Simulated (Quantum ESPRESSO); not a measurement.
## NaF (Villiaumite): electronic free energy of the static lattice less the lowest against volume, fitted and tested on a withheld row

System: NaF (Villiaumite), 1 Na and 1 F in the cell, space group Fm-3m. From the study “NaF (Villiaumite): the optical phonon under strain”.

Method: DFT PBEsol, scalar-relativistic, plane waves, GBRV ultrasoft pseudopotentials (Quantum ESPRESSO 7.5). Settings shared by all rows: cutoff 55 Ry, 8×8×8 k-mesh, fixed occupations, SCF threshold 1.00e-12 Ry.

Each row is one run; the cell is scaled evenly and the fractional positions agree within 0.0002.

Computed values, one withheld (times on 4 MPI ranks of Arm Neoverse V2, shared host):

```tsv
volume (Å³/atom)	electronic free energy of the static lattice less the lowest (meV/atom)	time
11.784	7.886	3.1 s
12.16	?	2.9 s
12.536	0.000	2.9 s
12.912	1.530	3.1 s
13.288	5.954	3 s
```

**Question.** Choose a law, fit it, and give the withheld electronic free energy of the static lattice less the lowest (volume = 12.16 Å³/atom).

**Law.** Energy against volume follows the Birch–Murnaghan form, which is a polynomial in the Eulerian strain: second order (which fixes B′ at 4), a parabola in t = (V/12.536)^(−2/3) − 1. In symbols, E = c0 + c1 t + c2 t², with electronic free energy of the static lattice less the lowest in meV/atom.

**Fit.** Least squares on 4 rows gives c0 = 0.014543, c1 = 6.81098 and c2 = 4277.37.

```tsv
volume (Å³/atom)	t	computed	fit	computed − fit
11.784	0.042103	7.886	7.8838	0.0022
12.536	0	0.000	0.0145	-0.0145
12.912	-0.019509	1.530	1.5096	0.0204
13.288	-0.038093	5.954	5.9620	-0.0080
```

The slope vanishes at t = -7.96e-4, so the minimum lies at V = 12.536 × (1 + t)^(−3/2) = 12.55 Å³/atom. There B = V d²E/dV² = (4/9)(1 + t)² (d²E/dt²) / V = 48.5 GPa.

**Prediction.** At volume = 12.16 Å³/atom, t = 0.020509, so the law predicts 1.9534 meV/atom. The computed value is 1.906 meV/atom, 0.0474 below the prediction. The row lies between fitted rows, so this is an interpolation.

[Host names and launcher messages were left out of these logs when they were recorded.]

[Logs are printed without paths, hosts, clocks, repeated set-up lines and the standing remarks that a program may print on its own settings, such as how far it seeks lower states.]

[Hosts, paths, dates, database ids (printed as entryN), source tags and the programs' standing remarks are cut or masked in the printed files.]
